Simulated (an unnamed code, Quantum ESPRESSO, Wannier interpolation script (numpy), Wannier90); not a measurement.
# MnAs: anomalous Hall and Nernst conductivities from Wannier functions, part 3 of 3

How large a transverse current does the Berry curvature of MnAs drive, and how does it follow the filling?

Quantum ESPRESSO and Wannier90; PBE, plane waves, spinors with spin–orbit coupling; Wannier interpolation.

So far. Step 2 (SCF on spinors): The run ends ferromagnetic, in the typed pattern.

The database entry behind the starting cell differs from later determinations by our own check (0.1 to 0.3 % short, probably kX units), so it need not match the best structure at ambient conditions.

## 9. Berry-phase sums

Level of this step: Wannier interpolation of PBE plane-wave DFT on spinors with spin-orbit coupling, PseudoDojo norm-conserving fully relativistic potentials; rigid bands, intrinsic parts; majority spin along the axis (Wannier interpolation script (numpy)).

Now the model is summed over the zone. Several meshes show the convergence; the finer ones use the symmetry of the state to skip equivalent points.

A script takes Wannier90's subspace and gauge as they are, with no iterations of its own, and reads the exact spin matrices. Pairs of states closer than 0.02 eV are damped in the spin and orbital sums (the key broadening serves the optics alone). Meshes are rounded to multiples of the Wannier mesh, and the results are averaged over the point group, which imposes its zeros and equalities. The key l_leaves_out drops the listed p shells from the orbital operator. Vectors are given as (σ_yz, σ_zx, σ_xy). The axis is that of the majority spin, which the programs print as a positive magnetization (up less down electrons); the magnetic moment of electrons points against their spin, so papers that count along it give the other sign.

The input, berry.in:

```
seed = w
model = wannier90
reduce_mesh = true
fermi_energy = 13.53704
temperature = 300
threads = 4
electrons = 24
moments = 0.000 -0.000 3.244  -0.000 0.000 3.244  -0.000 0.000 -0.130  0.000 -0.000 -0.130
meshes = 28 28 21  60 60 45  88 88 66
outer_window = 0.1 44.14
frozen_window = 0.1 16.54
l_leaves_out = 2 5  # p shells of the metals
broadening = 0.2
plane = -0.0 -0.5 -0.5  0 1 0  0 0 1
plane_points = 61
node_window = 0.2
node_mesh = 10
```

Started as:

```sh
$ python berry.py berry.in
```

The log of the run:

```text
Wannier interpolation of Berry-phase quantities

 bands 106, functions 52, k-points 48 (4 4 3), neighbours 8
 states in the outer window: 91 to 105; frozen: 33 to 36
 subspace: Omega_I = 41.8083 A^2 [...]; least singular value of the projections 2.71e-01; [...]; share on the trial orbitals 0.9767
 total spread 70.1950 A^2
   n      centre (A)                     spread (A^2)
   1    0.0000    0.0000    0.0000     1.9882
   2    0.0000    0.0000    0.0000     2.1142
   3    0.0000    0.0000    0.0000     2.2583
   4    0.0000    0.0000    0.0000     2.3827
   5    0.0000    0.0000    0.0000     2.0891
   6    0.0000    0.0000    0.0000     2.2384
[...]
sums are averaged over 24 operations of the point group (12 with time reversal)
 Fermi level of the model for 24 electrons at 300 K: 13.5177 eV (-19 meV from the typed one)
 model ready after 11 s

 anomalous Hall conductivity at the Fermi level (S/cm)
   mesh            T = 0: yz          zx          xy    |  T: yz          zx          xy       seconds   points summed
   28   28   21          0.0         0.0      -584.5  |         0.0         0.0      -576.2      25.9     16464
   60   60   45          0.0         0.0      -629.6  |         0.0         0.0      -881.3      16.2     10368
   88   88   66          0.0         0.0      -647.0  |         0.0         0.0      -657.9      46.8     29952
 mesh 28 28 21: spin Hall z:xy x:yz y:zx     -26.5      37.0    -199.9; orbital     184.1    1086.5    1334.9; Nernst   0.000   0.000   2.228
 mesh 60 60 45: spin Hall z:xy x:yz y:zx       2.6     -14.3    -249.3; orbital     178.1    1090.1    1333.7; Nernst   0.000   0.000   3.692
 mesh 88 88 66: spin Hall z:xy x:yz y:zx      -7.2      22.6    -236.6; orbital     173.5    1090.7    1314.7; Nernst   0.000   0.000   2.413
 largest part removed by the averaging on the shifted mesh 28 28 21 (noise of model and mesh): ahc 16, shc 45, ohc 22

 at the Fermi level, T = 300 K: states below 24.000, density of states 2.445 /eV a cell
 anomalous Nernst conductivity yz zx xy (A/(m K)):     0.000     0.000     2.413
 plasma energies xx yy zz (eV):    4.747    4.747    5.326
 spin moment of the model (muB):    0.000    0.000    6.479
 orbital moment about the atoms (muB):   0.0000   0.0000   0.0470
 spin Hall conductivity ((hbar/e) S/cm); rows current, columns field
   x         0.0        0.0        0.0
             0.0        0.0       22.6
             0.0      236.6        0.0
   y         0.0        0.0      -22.6
             0.0        0.0        0.0
          -236.6        0.0        0.0
   z         0.0       -7.2        0.0
             7.2        0.0        0.0
             0.0        0.0        0.0
 orbital (atom-centred) Hall conductivity ((hbar/e) S/cm); rows current, columns field
   x         0.0        0.0        0.0
             0.0        0.0     1090.7
             0.0    -1314.7        0.0
   y         0.0        0.0    -1090.7
             0.0        0.0        0.0
          1314.7        0.0        0.0
   z         0.0      173.5        0.0
          -173.5        0.0        0.0
             0.0        0.0        0.0
[...]
curvature map on 61 x 61 points: largest |Omega| x y z (A^2)        0.0      549.6      962.6

 touching points of neighbouring bands within 0.2 eV: 38 found (19 s; the search isn't exhaustive)
    k (fractional)              lower band  E-EF (eV)  Chern number
   0.0001   0.0001   0.0521       22      -0.046 line or unresolved
   0.0003  -0.0002  -0.0521       22      -0.046 line or unresolved
  -0.3815  -0.3762   0.0000       24      -0.064 line or unresolved
   0.4854   0.4854  -0.4687       24       0.103 line or unresolved
   0.0004  -0.0002   0.0469       20      -0.048 line or unresolved
   0.3918   0.0873   0.4684       24      -0.030 line or unresolved
   0.0873   0.3918   0.4684       24      -0.030 line or unresolved
  -0.3801   0.3080  -0.5000       23       0.010 line or unresolved
   0.3080  -0.3801  -0.5000       23       0.010 line or unresolved
   0.2443   0.3730   0.0000       24      -0.060 line or unresolved
   0.3730   0.2443   0.0000       24      -0.060 line or unresolved
  -0.2482   0.1849   0.5000       25       0.168 line or unresolved
   0.1849  -0.2482   0.5000       25       0.168 line or unresolved
   0.1150   0.1150  -0.3577       24       0.138       -1
   0.4791  -0.0873   0.4684       24      -0.030 line or unresolved
  -0.0626  -0.3335  -0.4862       24       0.044 line or unresolved
  -0.3335  -0.0626  -0.4862       24       0.044 line or unresolved
  -0.2925  -0.3519   0.0000       25       0.020 line or unresolved
  -0.3519  -0.2925   0.0000       25       0.020 line or unresolved
   0.3562   0.3516   0.0000       25       0.020 line or unresolved
  -0.0873   0.4790  -0.4684       24      -0.030 line or unresolved
   0.4790  -0.0873  -0.4684       24      -0.030 line or unresolved
  -0.4790   0.3918  -0.4684       24      -0.030 line or unresolved
   0.3918  -0.4790  -0.4684       24      -0.030 line or unresolved
  -0.1112   0.2224   0.2460       24       0.124 line or unresolved
   0.2224  -0.1112   0.2460       24       0.124 line or unresolved
  -0.2471  -0.3832   0.0000       24      -0.054 line or unresolved
  -0.3832  -0.2471   0.0000       24      -0.054 line or unresolved
  -0.1112  -0.1112   0.2460       24       0.124 line or unresolved
  -0.4613  -0.4613  -0.4786       24      -0.011 line or unresolved
  -0.3918   0.4791   0.4684       24      -0.030 line or unresolved
   0.4791  -0.3918   0.4684       24      -0.030 line or unresolved
  -0.3738  -0.3738   0.0510       25       0.004 line or unresolved
  -0.3738  -0.3738  -0.0511       25       0.004 line or unresolved
   0.1312   0.1312   0.3572       23       0.066       +1
  -0.4790   0.3918   0.4684       24      -0.030 line or unresolved
   0.3918  -0.4790   0.4684       24      -0.030 line or unresolved
  -0.2600  -0.3597   0.0000       24      -0.029 line or unresolved

 done after 130 s
```

It took 2.2 min on 4 threads of Arm Neoverse V2, shared host; peak memory 0.6 GiB; 7 min of CPU time.

The model follows the run's bands within 1.5 eV of the Fermi energy to 15 meV r.m.s. and 99 meV at worst, inside the 50 and 400 meV that were set as limits.

On the meshes from coarse to fine the Hall conductivity along the spin axis at 300 K reads -576, -881 and -658 S/cm. The last step changes it by about 34 %, so the sum is not converged.

On the meshes from coarse to fine the spin Hall component z:xy at 300 K reads -26, 3 and -7 (hbar/e) S/cm. The value is small, and the last step changes it by about 10.

T = 300 K, mesh [88, 88, 66]. The anomalous Hall conductivity, xy by shift of the Fermi energy, zero at the neutral filling:

```csv
shift of the Fermi energy (eV),"anomalous Hall conductivity, xy (S/cm)"
-1.50,-150
-1.35,-170
-1.20,-246
-1.05,-404
-0.95,-678
-0.80,-641
-0.65,-432
-0.50,-251
-0.35,-97.2
-0.20,-308
-0.05,-475
0.00,-658
0.05,-778
0.20,-680
0.35,-463
0.50,-470
0.65,-0.4
0.80,-278
0.95,-1284
1.05,-1213
1.20,107
1.35,-115
1.50,-333
```

T = 300 K, mesh [88, 88, 66]. The spin Hall conductivity, z:xy by shift of the Fermi energy, zero at the neutral filling:

shift of the Fermi energy (eV), spin Hall conductivity, z:xy ((hbar/e) S/cm) and a bar from the least value:
```
    -1.50        130 #####################
    -1.35        132 #####################
    -1.20        150 ######################
    -1.05        214 #########################
    -0.95        336 ##############################
    -0.80        275 ###########################
    -0.65        137 #####################
    -0.50         98 ###################
    -0.35         56 ##################
    -0.20         73 ##################
    -0.05         10 ################
     0.00         -7 ###############
     0.05          0 ###############
     0.20         60 ##################
     0.35         -1 ###############
     0.50       -177 #######
     0.65       -339 
     0.80       -156 ########
     0.95       -183 #######
     1.05       -193 ######
     1.20        280 ###########################
     1.35        240 ##########################
     1.50        282 ############################
```

Sign(Ω) log10(1 + |Ω|/Å²), Ω along z of the filled states over k along [0.0, 1.0, 0.0] and k along [0.0, 0.0, 1.0].

Ten even steps from '0' (-0.79) to '9' (1.65), each cell a mean:
```
333333344433333333334443333333
333333334433333333334433333333
344556444433333333334444655443
334545443212333333212344545433
333333343420022220024343333333
333333356544444444445653333333
333333356556554455655653333333
333333335567674476765533333333
333333324467795597764423333333
333333233467894498764332333333
333333333457990099754333333333
333333333457990099754333333333
333333233467894498764332333333
333333324467795597764423333333
333333335567674476765533333333
333333356556554455655653333333
333333356544444444445653333333
333333343420022220024343333333
334545443212333333212344545433
344556444433333333334444655443
333333334433333333334433333333
333333344433333333334443333333
```
Columns: k along [0.0, 1.0, 0.0] from -0.5 to 0.5; rows upwards: k along [0.0, 0.0, 1.0] from -0.5 to 0.5.

Touching points found near the Fermi energy:

```csv
k1,k2,k3,lower band of the model,E - EF (eV),Chern number (0: line or unresolved)
1.00e-4,1.00e-4,0.0521,22,-0.046,0
3.00e-4,-2.00e-4,-0.0521,22,-0.046,0
-0.3815,-0.3762,0,24,-0.064,0
0.4854,0.4854,-0.4687,24,0.103,0
4.00e-4,-2.00e-4,0.0469,20,-0.048,0
0.3918,0.0873,0.4684,24,-0.03,0
0.0873,0.3918,0.4684,24,-0.03,0
-0.3801,0.308,-0.5,23,0.01,0
0.308,-0.3801,-0.5,23,0.01,0
0.2443,0.373,0,24,-0.06,0
0.373,0.2443,0,24,-0.06,0
-0.2482,0.1849,0.5,25,0.168,0
0.1849,-0.2482,0.5,25,0.168,0
0.115,0.115,-0.3577,24,0.138,-1
0.4791,-0.0873,0.4684,24,-0.03,0
-0.0626,-0.3335,-0.4862,24,0.044,0
-0.3335,-0.0626,-0.4862,24,0.044,0
-0.2925,-0.3519,0,25,0.02,0
-0.3519,-0.2925,0,25,0.02,0
0.3562,0.3516,0,25,0.02,0
-0.0873,0.479,-0.4684,24,-0.03,0
0.479,-0.0873,-0.4684,24,-0.03,0
-0.479,0.3918,-0.4684,24,-0.03,0
0.3918,-0.479,-0.4684,24,-0.03,0
-0.1112,0.2224,0.246,24,0.124,0
0.2224,-0.1112,0.246,24,0.124,0
-0.2471,-0.3832,0,24,-0.054,0
-0.3832,-0.2471,0,24,-0.054,0
-0.1112,-0.1112,0.246,24,0.124,0
-0.4613,-0.4613,-0.4786,24,-0.011,0
-0.3918,0.4791,0.4684,24,-0.03,0
0.4791,-0.3918,0.4684,24,-0.03,0
-0.3738,-0.3738,0.051,25,0.004,0
-0.3738,-0.3738,-0.0511,25,0.004,0
0.1312,0.1312,0.3572,23,0.066,1
-0.479,0.3918,0.4684,24,-0.03,0
0.3918,-0.479,0.4684,24,-0.03,0
-0.26,-0.3597,0,24,-0.029,0
```

## 10. Spin Hall conductivity by postw90

postw90 gives one component by its own formula, as a check of size and sign.

The input, w.win:

```
(the same file with)
berry = true
berry_task = shc
shc_method = qiao
berry_kmesh = 16 16 12
shc_alpha = 1
shc_beta = 2
shc_gamma = 3
kubo_adpt_smr = false
kubo_smr_fixed_en_width = 0.1
fermi_energy_min = 12.5370
fermi_energy_max = 14.5370
fermi_energy_step = 0.1
```

Started as:

```sh
$ OMP_NUM_THREADS=1 mpirun -n 4 postw90.x w > shc.out
```

The log of the run:

```text
[excerpt: banners, tables of k-points and intermediate centres left out]
                                    SYSTEM
                                    ------
                              Lattice Vectors (Ang)
                    a_1     3.710000   0.000000   0.000000
                    a_2    -1.855000   3.212954   0.000000
                    a_3     0.000000   0.000000   5.691000
                   Unit Cell Volume:      67.83706  (Ang^3)
                        Reciprocal-Space Vectors (Ang^-1)
                    b_1     1.693581   0.977789  -0.000000
                    b_2     0.000000   1.955579   0.000000
                    b_3     0.000000  -0.000000   1.104056
 *----------------------------------------------------------------------------*
 |   Site       Fractional Coordinate          Cartesian Coordinate (Ang)     |
 +----------------------------------------------------------------------------+
 | mn   1   0.00000   0.00000   0.00000   |    0.00000   0.00000   0.00000    |
 | mn   2   0.00000   0.00000   0.50000   |    0.00000   0.00000   2.84550    |
 | as   1   0.33333   0.66667   0.25000   |   -0.00000   2.14197   1.42275    |
 | as   2   0.66667   0.33333   0.75000   |    1.85500   1.07098   4.26825    |
 *----------------------------------------------------------------------------*
 *-------------------------------- POSTW90 -----------------------------------*
 |  Number of Wannier Functions               :                52             |
 |  Number of electrons per state             :                 1             |
 |  Scissor shift applied to conduction bands :             0.000             |
 |  Number of valence bands                   :       not defined             |
 |  Fermi energy     :      21 steps from   12.537 to   14.537 eV             |
[... cut ...]
 +----------------------------------------------------------------------------+
 | Completeness relation is fully satisfied [Eq. (B1), PRB 56, 12847 (1997)]  |
 +----------------------------------------------------------------------------+
 |                  b_k Vectors (Ang^-1) and Weights (Ang^2)                  |
 |                  ----------------------------------------                  |
 |            No.         b_k(x)      b_k(y)      b_k(z)        w_b           |
 |            ---        --------------------------------     --------        |
 +----------------------------------------------------------------------------+
 |                           b_k Directions (Ang^-1)                          |
 |                           -----------------------                          |
 |            No.           x           y           z                         |
 |            ---        --------------------------------                     |
 +----------------------------------------------------------------------------+
 Reading restart information from file w.chk :
 written on   at 00:14:15 ... done
 Reading overlaps from w.mmn in get_AA_R
 Reading spin matrices from w.spn in get_SS_R : Created
 Reading spin matrices from w.spn in get_SHC_R : Created
 Reading overlaps from w.mmn in get_SHC_R
 Properties calculated in module  b e r r y
   * Spin Hall Conductivity
     Qiao's SHC (Phys.Rev.B 98.214402)
     Fermi energy scan
 Calculation started
   k-points       wall      diff
 Interpolation grid: 16 16 12
 Using fixed smearing
       fixed smearing width    0.100 eV
 Output data files related to Spin Hall conductivity:
   * w-shc-fermiscan.dat
 All done: postw90 exiting
```

T = 0 K, mesh [16, 16, 12]. Table of spin Hall conductivity, z:xy by shift of the Fermi energy, zero at the Fermi energy typed for the model:

| shift of the Fermi energy (eV) | spin Hall conductivity, z:xy ((hbar/e) S/cm) |
| --- | --- |
| -1.000 | 159 |
| -0.900 | 152 |
| -0.800 | 155 |
| -0.700 | 92.7 |
| -0.600 | 73.9 |
| -0.500 | 96.9 |
| -0.400 | 68 |
| -0.300 | 88.1 |
| -0.200 | -3.9 |
| -0.100 | 51.1 |
| 0.000 | -18.4 |
| 0.100 | 4.1 |
| 0.200 | 126 |
| 0.300 | 12.7 |
| 0.400 | -69.1 |
| 0.500 | -83.7 |
| 0.600 | -96.4 |
| 0.700 | -535 |
| 0.800 | 30.4 |
| 0.900 | -64.4 |
| 1.000 | -150 |

The scan is centred on the Fermi energy typed for the model. At zero temperature and on this coarse mesh it is a rough check: at zero shift it gives -18.4, and the dense sum at 300 K gave -7.2 for this component. The two also damp close pairs of states differently (0.1 and 0.02 eV), which matters where spin–orbit splittings are that small.

## 11. Results

| Item | Value |
| --- | --- |
| state | ferromagnetic |
| anomalous Hall conductivity at 300 K (yz, zx, xy) | 0, 0, -658 S/cm |
| anomalous Nernst conductivity at 300 K | 0, 0, 2.4 A/(m K), in doubt |
| spin Hall conductivity z:xy (spin:current,field) at 300 K | -7 (hbar/e) S/cm |
| Wannier functions | 52, miss along the path 15 meV r.m.s. near the Fermi energy |

What this shows: At 300 K the intrinsic Hall conductivity along the spin axis is -658 S/cm (in doubt, see below). The spin Hall conductivity z:xy is -7 (hbar/e) S/cm (in doubt, see below). Within ±1.0 eV this spin Hall component is largest in size, about -356, with the Fermi energy shifted by 0.70 eV, and it changes sign in that range; away from zero shift the mesh wasn't checked. In doubt: the Hall value (not converged in the mesh), the Nernst value (not converged in the mesh) and the spin Hall value (its sign changes between the meshes; on the coarsest mesh the averaging over the point group removed a part that isn't small against it). A shift of the Fermi energy by ±0.1 eV moves the largest component between -778 and -374 S/cm, so doping, disorder or another functional can change it much. The curvature is concentrated in small spots (up to 963 Å² on the map), which is why the sums need dense meshes. The search found 2 touching points with a Chern number within 0.2 eV of the Fermi energy; their charges sum to +0. In the results only the spin Hall component with the spin along the moments is given; where spin–orbit splittings are small, it also hangs on the damping of close pairs (0.02 eV here). Only the intrinsic part is computed; wherever there are carriers, scattering adds side-jump and skew parts of either sign. The typed magnetic state was kept; it was not shown to be the lowest, and a real sample may order otherwise.

[Logs and program files are shortened in this print: banners, set-up blocks, solver, clock and traceback lines can be left out without a mark of their own.]

[Logs are printed without paths, hosts, clocks, repeated set-up lines and the standing remarks that a program may print on its own settings, such as how far it seeks lower states.]

[Hosts, paths, dates, database ids (printed as entryN), source tags and the programs' standing remarks are cut or masked in the printed files.]

[Where a cell is said to come from a database of computed structures, the database is the Materials Project.]

[Lattice constants of own cells that a recipe calls measured were typed without a cited source.]

[This study's Quantum ESPRESSO runs used version 7.5.]
